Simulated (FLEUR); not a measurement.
# CaMn2As2: cost and accuracy of all numerical settings together, part 2 of 3

Wanted: the cheapest choice of all numerical settings together that holds the magnetic results of CaMn2As2.

FLEUR MaX-R8.1; PBE; all-electron FLAPW, Dirac cores, scalar-relativistic bands.

So far, largest spin moment in the muffin-tin sphere (μB): step 2 (rung 1 (Kmax 2.4 1/bohr, mesh 4×4×2), start ferro ++) 2.76; step 3 (antiferromagnetic, start moments [0.0, 3.5, -3.5, 0.0, 0.0] μB) 3.04.

### 4. Rung 2 (Kmax 2.95 1/bohr, mesh 6×6×6), start ferro ++

The k list default-1 (kpts.xml, not shown) is a Γ-centred 6×6×6 mesh.

File inp.xml:

```
<?xml version="1.0" encoding="UTF-8" standalone="no"?>
<fleurInput fleurInputVersion="0.39">
   <comment>
      CaMn2As2
   </comment>
   <calculationSetup>
      <cutoffs Kmax="2.95" Gmax="8.9" GmaxXC="8.9" numbands="0"/>
      <scfLoop itmax="90" minDistance="0.00002" maxIterBroyd="15" imix="Anderson" alpha="0.05" precondParam="0.0" spinf="2.0" sdNocoIR="T"/>
      <coreElectrons ctail="T" frcor="F" kcrel="0" coretail_lmax="0"/>
      <xcFunctional name="pbe" relativisticCorrections="F"/>
      <magnetism jspins="2"/>
      <soc l_soc="F" theta="0.0" phi="0.0" spav="F"/>
      <expertModes spex="0" secvar="F"/>
      <geometryOptimization l_f="F" forcealpha="1.0" forcemix="BFGS" epsdisp="0.00001" epsforce="0.00001"/>
      <ldaU l_linMix="F" mixParam="0.05" spinf="1.0"/>
   </calculationSetup>
   <cell>
      <bzIntegration valenceElectrons="70.0" mode="hist" fermiSmearingEnergy="0.00293995">
         <kPointListSelection listName="default-1"/>
         <xi:include xmlns:xi="http://www.w3.org/2001/XInclude" href="kpts.xml"> </xi:include>
      </bzIntegration>
      <xi:include xmlns:xi="http://www.w3.org/2001/XInclude" href="sym.xml"> </xi:include>
      <bulkLattice scale="1.0">
         <bravaisMatrix>
            <row-1>    7.5595426828929027     0.0000000000566918     0.0000000000000000</row-1>
            <row-2>   -3.7797713414936944     6.5467560043468911     0.0000000000000000</row-2>
            <row-3>    0.0000000000000000     0.0000000000000000    13.2196452450536608</row-3>
         </bravaisMatrix>
      </bulkLattice>
   </cell>
   <atomSpecies>
      <species name="Calcium (Ca)" element="Ca" atomicNumber="20">
         <mtSphere radius="2.8" gridPoints="925" logIncrement="0.013"/>
         <atomicCutoffs lmax="6" lnonsphr="6"/>
         <electronConfig flipSpins="F">
            <coreConfig>(1s1/2) (2s1/2) (2p1/2) (2p3/2)</coreConfig>
            <valenceConfig>(3s1/2) (3p1/2) (3p3/2) (4s1/2)</valenceConfig>
         </electronConfig>
         <energyParameters s="4" p="4" d="3" f="4"/>
         <lo type="SCLO" l="0" n="3" eDeriv="0"/>
         <lo type="SCLO" l="1" n="3" eDeriv="0"/>
      </species>
      <species name="Manganese 3.502" element="Mn" atomicNumber="25">
         <mtSphere radius="2.22" gridPoints="735" logIncrement="0.016"/>
         <atomicCutoffs lmax="6" lnonsphr="6"/>
         <electronConfig flipSpins="F">
            <coreConfig>(1s1/2) (2s1/2) (2p1/2) (2p3/2)</coreConfig>
            <valenceConfig>(3s1/2) (3p1/2) (3p3/2) (4s1/2) (3d3/2) (3d5/2)</valenceConfig>
            <stateOccupation state="(3d3/2)" spinUp="1.251" spinDown="0.749"/>
            <stateOccupation state="(3d5/2)" spinUp="3.0" spinDown="0.0"/>
         </electronConfig>
         <energyParameters s="4" p="4" d="3" f="4"/>
         <lo type="SCLO" l="0" n="3" eDeriv="0"/>
         <lo type="SCLO" l="1" n="3" eDeriv="0"/>
      </species>
      <species name="Arsenic (As)" element="As" atomicNumber="33">
         <mtSphere radius="2.22" gridPoints="735" logIncrement="0.017"/>
         <atomicCutoffs lmax="6" lnonsphr="6"/>
         <electronConfig flipSpins="F">
            <coreConfig>(1s1/2) (2s1/2) (2p1/2) (2p3/2) (3s1/2) (3p1/2) (3p3/2)</coreConfig>
            <valenceConfig>(4s1/2) (3d3/2) (3d5/2) (4p1/2) (4p3/2)</valenceConfig>
            <stateOccupation state="(4p1/2)" spinUp="0.500000" spinDown="0.500000"/>
            <stateOccupation state="(4p3/2)" spinUp="1.000000" spinDown="1.000000"/>
         </electronConfig>
         <energyParameters s="4" p="4" d="3" f="4"/>
      </species>
   </atomSpecies>
   <atomGroups>
      <atomGroup species="Calcium (Ca)">
         <relPos label="                   1">.0000000000 .0000000000 .0000000000</relPos>
         <force calculate="T" relaxXYZ="TTT"/>
      </atomGroup>
      <atomGroup species="Manganese 3.502">
         <relPos label="                   2">1.000/3.000 -1.000/3.000 -.3841310000</relPos>
         <relPos label="                   3">-1.000/3.000 1.000/3.000 .3841310000</relPos>
         <force calculate="T" relaxXYZ="TTT"/>
      </atomGroup>
      <atomGroup species="Arsenic (As)">
         <relPos label="                   4">-1.000/3.000 1.000/3.000 -.2709010000</relPos>
         <relPos label="                   5">1.000/3.000 -1.000/3.000 .2709010000</relPos>
         <force calculate="T" relaxXYZ="TTT"/>
      </atomGroup>
   </atomGroups>
   <output dos="F" band="F" slice="F">
      <bandDOS minEnergy="-.5*Htr" maxEnergy="0.5*Htr" sigma="0.015" storeEVData="T"/>
      <plotting iplot="0" polar="F">
         <plot TwoD="T" vec1="  1.0  0.0  0.0" vec2="  0.0  1.0  0.0" vec3="  0.0  0.0  1.0" zero="  0.0  0.0  0.0" file="plot"/>
      </plotting>
      <moessbauerParams electricFieldGradient="F" isomerShift="F" coreHyperfine="F" valenceHyperfine="F"/>
   </output>
</fleurInput>
```

File crystal.txt:

```
CaMn2As2
&input film=F cartesian=F /
4.00033771269  0.00000000003  0.00000000000
-2.00016885637  3.46439408289  0.00000000000
0.00000000000  0.00000000000  6.99553500000
1.8897261246
1.0 1.0 1.0

5
20 0.00000000000  0.00000000000  0.00000000000
25 0.33333333333  0.66666666667  0.61586900000 : 3.502
25 0.66666666667  0.33333333333  0.38413100000 : 3.502
33 0.66666666667  0.33333333333  0.72909900000
33 0.33333333333  0.66666666667  0.27090100000

&kpt div1=6 div2=6 div3=6 gamma=T /
```

Launch:

```console
OMP_NUM_THREADS=1 inpgen -f crystal.txt > inpgen.log  # inp.xml is then edited as shown
OMP_NUM_THREADS=1 mpirun -n 4 fleur_MPI > fleur.log
```

The log of the run:

```text
[banner, memory and clock lines left out]
Welcome to FLEUR        (www.flapw.de)
      MaX-Release 8.1          (www.max-centre.eu)

 ========== k-point set info ==========
 Selected k-point list: default-1
 k-point list type: mesh
 0 x 0 x 0
 Number of k points: 36

 [... set-up left out ...]
 Iteration:     1   Distance:      10.12181068 me/bohr^3
 Iteration:     2   Distance:       9.27684992 me/bohr^3
 Iteration:     3   Distance:       7.54352513 me/bohr^3
 Iteration:     4   Distance:       3.79454965 me/bohr^3
 Iteration:     5   Distance:       3.02425239 me/bohr^3
[...]
<sumOfEigenvalues value="    -4353.2867277046">
               <coreElectrons value="-4299.7745249142"/>
               <valenceElectrons value="-53.5122027904"/>
            </sumOfEigenvalues>
         [... left out ...]
            <freeEnergy value="-7519.7974951493"/>
            <extrapolationTo0K value="-7519.7961564823"/>
         </totalEnergy>
         <densityConvergence units="me/bohr^3">
            <chargeDensity spin="1" distance="0.0000057279"/>
            <chargeDensity spin="2" distance="0.0000049282"/>
            <overallChargeDensity distance="0.0000047826"/>
            <spinDensity distance="0.0000095561"/>
         </densityConvergence>
      </iteration>
```

Run time: 21 s. Hardware: 4 MPI ranks of Intel Xeon 6975P-C (Granite Rapids), shared host; peak memory 0.27 GiB.

This step gave:

```
free energy                                                       : -204624.1141 eV
program's band gap on this mesh (in a metal only a level spacing) : 0.05060 eV
magnetization                                                     : 5.598 μB
final state                                                       : ferromagnetic, with opposed induced moments
largest moment                                                    : 2.673 μB
```

The largest moment moves by -0.09 μB from rung 1, at 2.9 times its CPU time.

### 5. Rung 2 (Kmax 2.95 1/bohr, mesh 6×6×6), start antiferro +-

Changes to inp.xml since step 4:

```diff
@@ -55,2 +55,15 @@
       </species>
+      <species name="Manganese -3.502" element="Mn" atomicNumber="25">
+         <mtSphere radius="2.22" gridPoints="735" logIncrement="0.016"/>
+         <atomicCutoffs lmax="6" lnonsphr="6"/>
+         <electronConfig flipSpins="F">
+            <coreConfig>(1s1/2) (2s1/2) (2p1/2) (2p3/2)</coreConfig>
+            <valenceConfig>(3s1/2) (3p1/2) (3p3/2) (4s1/2) (3d3/2) (3d5/2)</valenceConfig>
+            <stateOccupation state="(3d3/2)" spinUp="0.749" spinDown="1.251"/>
+            <stateOccupation state="(3d5/2)" spinUp="0.0" spinDown="3.0"/>
+         </electronConfig>
+         <energyParameters s="4" p="4" d="3" f="4"/>
+         <lo type="SCLO" l="0" n="3" eDeriv="0"/>
+         <lo type="SCLO" l="1" n="3" eDeriv="0"/>
+      </species>
       <species name="Arsenic (As)" element="As" atomicNumber="33">
@@ -74,2 +87,5 @@
          <relPos label="                   2">1.000/3.000 -1.000/3.000 -.3841310000</relPos>
+         <force calculate="T" relaxXYZ="TTT"/>
+      </atomGroup>
+      <atomGroup species="Manganese -3.502">
          <relPos label="                   3">-1.000/3.000 1.000/3.000 .3841310000</relPos>
@@ -79,2 +95,5 @@
          <relPos label="                   4">-1.000/3.000 1.000/3.000 -.2709010000</relPos>
+         <force calculate="T" relaxXYZ="TTT"/>
+      </atomGroup>
+      <atomGroup species="Arsenic (As)">
          <relPos label="                   5">1.000/3.000 -1.000/3.000 .2709010000</relPos>
```

Changes to crystal.txt since step 4:

```diff
@@ -11,3 +11,3 @@
 25 0.33333333333  0.66666666667  0.61586900000 : 3.502
-25 0.66666666667  0.33333333333  0.38413100000 : 3.502
+25 0.66666666667  0.33333333333  0.38413100000 : -3.502
 33 0.66666666667  0.33333333333  0.72909900000
```

The log of the run:

```text
[banner, memory and clock lines left out]
Welcome to FLEUR        (www.flapw.de)
      MaX-Release 8.1          (www.max-centre.eu)

 ========== k-point set info ==========
 Selected k-point list: default-1
 k-point list type: mesh
 0 x 0 x 0
 Number of k points: 36

 [... set-up left out ...]
 Iteration:     1   Distance:       7.65483894 me/bohr^3
 Iteration:     2   Distance:       6.68357119 me/bohr^3
 Iteration:     3   Distance:       5.80808241 me/bohr^3
 Iteration:     4   Distance:       2.55253824 me/bohr^3
 Iteration:     5   Distance:       2.29907918 me/bohr^3
[...]
<sumOfEigenvalues value="    -4353.0312931499">
               <coreElectrons value="-4299.4934125743"/>
               <valenceElectrons value="-53.5378805756"/>
            </sumOfEigenvalues>
         [... left out ...]
            <freeEnergy value="-7519.8182976353"/>
            <extrapolationTo0K value="-7519.8174854362"/>
         </totalEnergy>
         <densityConvergence units="me/bohr^3">
            <chargeDensity spin="1" distance="0.0000043631"/>
            <chargeDensity spin="2" distance="0.0000043651"/>
            <overallChargeDensity distance="0.0000064407"/>
            <spinDensity distance="0.0000058905"/>
         </densityConvergence>
      </iteration>
```

Run time: 28 s. Hardware: 4 MPI ranks; peak memory 0.32 GiB.

This step gave:

```
free energy                                                       : -204624.6802 eV
program's band gap on this mesh (in a metal only a level spacing) : 2.00e-10 eV
magnetization                                                     : 0 μB
final state                                                       : antiferromagnetic
largest moment                                                    : 3.307 μB
```

This start lies -283.0 meV a seeded atom from the first, a change of -20.7 meV since rung 1; its largest moment is 3.31 μB.

### 6. Rung 3 (Kmax 3.69 1/bohr, mesh 8×8×4), start ferro ++

The k list default-1 (kpts.xml, not shown) is a Γ-centred 8×8×4 mesh.

Changes to inp.xml since step 5:

```diff
@@ -6,3 +6,3 @@
    <calculationSetup>
-      <cutoffs Kmax="2.95" Gmax="8.9" GmaxXC="8.9" numbands="0"/>
+      <cutoffs Kmax="3.69" Gmax="11.1" GmaxXC="11.1" numbands="0"/>
       <scfLoop itmax="90" minDistance="0.00002" maxIterBroyd="15" imix="Anderson" alpha="0.05" precondParam="0.0" spinf="2.0" sdNocoIR="T"/>
@@ -33,3 +33,3 @@
          <mtSphere radius="2.8" gridPoints="925" logIncrement="0.013"/>
-         <atomicCutoffs lmax="6" lnonsphr="6"/>
+         <atomicCutoffs lmax="8" lnonsphr="6"/>
          <electronConfig flipSpins="F">
@@ -44,3 +44,3 @@
          <mtSphere radius="2.22" gridPoints="735" logIncrement="0.016"/>
-         <atomicCutoffs lmax="6" lnonsphr="6"/>
+         <atomicCutoffs lmax="8" lnonsphr="6"/>
          <electronConfig flipSpins="F">
@@ -55,18 +55,5 @@
       </species>
-      <species name="Manganese -3.502" element="Mn" atomicNumber="25">
-         <mtSphere radius="2.22" gridPoints="735" logIncrement="0.016"/>
-         <atomicCutoffs lmax="6" lnonsphr="6"/>
-         <electronConfig flipSpins="F">
-            <coreConfig>(1s1/2) (2s1/2) (2p1/2) (2p3/2)</coreConfig>
-            <valenceConfig>(3s1/2) (3p1/2) (3p3/2) (4s1/2) (3d3/2) (3d5/2)</valenceConfig>
-            <stateOccupation state="(3d3/2)" spinUp="0.749" spinDown="1.251"/>
-            <stateOccupation state="(3d5/2)" spinUp="0.0" spinDown="3.0"/>
-         </electronConfig>
-         <energyParameters s="4" p="4" d="3" f="4"/>
-         <lo type="SCLO" l="0" n="3" eDeriv="0"/>
-         <lo type="SCLO" l="1" n="3" eDeriv="0"/>
-      </species>
       <species name="Arsenic (As)" element="As" atomicNumber="33">
          <mtSphere radius="2.22" gridPoints="735" logIncrement="0.017"/>
-         <atomicCutoffs lmax="6" lnonsphr="6"/>
+         <atomicCutoffs lmax="8" lnonsphr="6"/>
          <electronConfig flipSpins="F">
@@ -87,5 +74,2 @@
          <relPos label="                   2">1.000/3.000 -1.000/3.000 -.3841310000</relPos>
-         <force calculate="T" relaxXYZ="TTT"/>
-      </atomGroup>
-      <atomGroup species="Manganese -3.502">
          <relPos label="                   3">-1.000/3.000 1.000/3.000 .3841310000</relPos>
@@ -95,5 +79,2 @@
          <relPos label="                   4">-1.000/3.000 1.000/3.000 -.2709010000</relPos>
-         <force calculate="T" relaxXYZ="TTT"/>
-      </atomGroup>
-      <atomGroup species="Arsenic (As)">
          <relPos label="                   5">1.000/3.000 -1.000/3.000 .2709010000</relPos>
```

Changes to crystal.txt since step 5:

```diff
@@ -11,3 +11,3 @@
 25 0.33333333333  0.66666666667  0.61586900000 : 3.502
-25 0.66666666667  0.33333333333  0.38413100000 : -3.502
+25 0.66666666667  0.33333333333  0.38413100000 : 3.502
 33 0.66666666667  0.33333333333  0.72909900000
@@ -15,2 +15,2 @@
 
-&kpt div1=6 div2=6 div3=6 gamma=T /
+&kpt div1=8 div2=8 div3=4 gamma=T /
```

The log of the run:

```text
[banner, memory and clock lines left out]
Welcome to FLEUR        (www.flapw.de)
      MaX-Release 8.1          (www.max-centre.eu)

 ========== k-point set info ==========
 Selected k-point list: default-1
 k-point list type: mesh
 0 x 0 x 0
 Number of k points: 36

 [... set-up left out ...]
 Iteration:     1   Distance:       9.93435478 me/bohr^3
 Iteration:     2   Distance:       7.66478358 me/bohr^3
 Iteration:     3   Distance:       6.13399188 me/bohr^3
 Iteration:     4   Distance:       3.97514418 me/bohr^3
 Iteration:     5   Distance:       2.36229073 me/bohr^3
[...]
<sumOfEigenvalues value="    -4348.8713089313">
               <coreElectrons value="-4297.2248994314"/>
               <valenceElectrons value="-51.6464094999"/>
            </sumOfEigenvalues>
         [... left out ...]
            <freeEnergy value="-7519.9547852787"/>
            <extrapolationTo0K value="-7519.9533033326"/>
         </totalEnergy>
         <densityConvergence units="me/bohr^3">
            <chargeDensity spin="1" distance="0.0000042539"/>
            <chargeDensity spin="2" distance="0.0000046645"/>
            <overallChargeDensity distance="0.0000049138"/>
            <spinDensity distance="0.0000074539"/>
         </densityConvergence>
      </iteration>
```

Run time: 64 s. Hardware: 4 MPI ranks; peak memory 0.35 GiB.

Read from the output:

- free energy: -204628.3942 eV
- program's band gap on this mesh (in a metal only a level spacing): 0.005689 eV
- magnetization: 5.482 μB
- final state: ferromagnetic, with opposed induced moments
- largest moment: 2.677 μB

The largest moment is that of rung 2, at 3.0 times its CPU time.

### 7. Rung 3 (Kmax 3.69 1/bohr, mesh 8×8×4), start antiferro +-

Changes to inp.xml since step 6:

```diff
@@ -55,2 +55,15 @@
       </species>
+      <species name="Manganese -3.502" element="Mn" atomicNumber="25">
+         <mtSphere radius="2.22" gridPoints="735" logIncrement="0.016"/>
+         <atomicCutoffs lmax="8" lnonsphr="6"/>
+         <electronConfig flipSpins="F">
+            <coreConfig>(1s1/2) (2s1/2) (2p1/2) (2p3/2)</coreConfig>
+            <valenceConfig>(3s1/2) (3p1/2) (3p3/2) (4s1/2) (3d3/2) (3d5/2)</valenceConfig>
+            <stateOccupation state="(3d3/2)" spinUp="0.749" spinDown="1.251"/>
+            <stateOccupation state="(3d5/2)" spinUp="0.0" spinDown="3.0"/>
+         </electronConfig>
+         <energyParameters s="4" p="4" d="3" f="4"/>
+         <lo type="SCLO" l="0" n="3" eDeriv="0"/>
+         <lo type="SCLO" l="1" n="3" eDeriv="0"/>
+      </species>
       <species name="Arsenic (As)" element="As" atomicNumber="33">
@@ -74,2 +87,5 @@
          <relPos label="                   2">1.000/3.000 -1.000/3.000 -.3841310000</relPos>
+         <force calculate="T" relaxXYZ="TTT"/>
+      </atomGroup>
+      <atomGroup species="Manganese -3.502">
          <relPos label="                   3">-1.000/3.000 1.000/3.000 .3841310000</relPos>
@@ -79,2 +95,5 @@
          <relPos label="                   4">-1.000/3.000 1.000/3.000 -.2709010000</relPos>
+         <force calculate="T" relaxXYZ="TTT"/>
+      </atomGroup>
+      <atomGroup species="Arsenic (As)">
          <relPos label="                   5">1.000/3.000 -1.000/3.000 .2709010000</relPos>
```

Changes to crystal.txt since step 6:

```diff
@@ -11,3 +11,3 @@
 25 0.33333333333  0.66666666667  0.61586900000 : 3.502
-25 0.66666666667  0.33333333333  0.38413100000 : 3.502
+25 0.66666666667  0.33333333333  0.38413100000 : -3.502
 33 0.66666666667  0.33333333333  0.72909900000
```

The log of the run:

```text
[banner, memory and clock lines left out]
Welcome to FLEUR        (www.flapw.de)
      MaX-Release 8.1          (www.max-centre.eu)

 ========== k-point set info ==========
 Selected k-point list: default-1
 k-point list type: mesh
 0 x 0 x 0
 Number of k points: 36

 [... set-up left out ...]
 Iteration:     1   Distance:       8.27692337 me/bohr^3
 Iteration:     2   Distance:       5.99693370 me/bohr^3
 Iteration:     3   Distance:       4.88222967 me/bohr^3
 Iteration:     4   Distance:       2.76902599 me/bohr^3
 Iteration:     5   Distance:       1.80378545 me/bohr^3
[...]
<sumOfEigenvalues value="    -4348.5209578352">
               <coreElectrons value="-4296.8863428186"/>
               <valenceElectrons value="-51.6346150165"/>
            </sumOfEigenvalues>
         [... left out ...]
            <freeEnergy value="-7519.9741740660"/>
            <extrapolationTo0K value="-7519.9733646990"/>
         </totalEnergy>
         <densityConvergence units="me/bohr^3">
            <chargeDensity spin="1" distance="0.0000048856"/>
            <chargeDensity spin="2" distance="0.0000048851"/>
            <overallChargeDensity distance="0.0000070283"/>
            <spinDensity distance="0.0000067875"/>
         </densityConvergence>
      </iteration>
```

It took 1.7 min on 4 MPI ranks; peak memory 0.43 GiB.

This step gave:

| Quantity | Value |
| --- | --- |
| free energy | -204628.9218 eV |
| program's band gap on this mesh (in a metal only a level spacing) | 0.03274 eV |
| magnetization | 0 μB |
| final state | antiferromagnetic |
| largest moment | 3.361 μB |

This start lies -263.8 meV a seeded atom from the first, a change of +19.2 meV since rung 2; its largest moment is 3.36 μB.

(Part 2 of 3 ends here.)

[Logs and program files are shortened in this print: banners, set-up blocks, solver, clock and traceback lines can be left out without a mark of their own.]

[Logs are printed without paths, hosts, clocks, repeated set-up lines and the standing remarks that a program may print on its own settings, such as how far it seeks lower states.]

[Hosts, paths, dates, database ids (printed as entryN), source tags and the programs' standing remarks are cut or masked in the printed files.]

[Where a cell is said to come from a database of computed structures, the database is the Materials Project.]
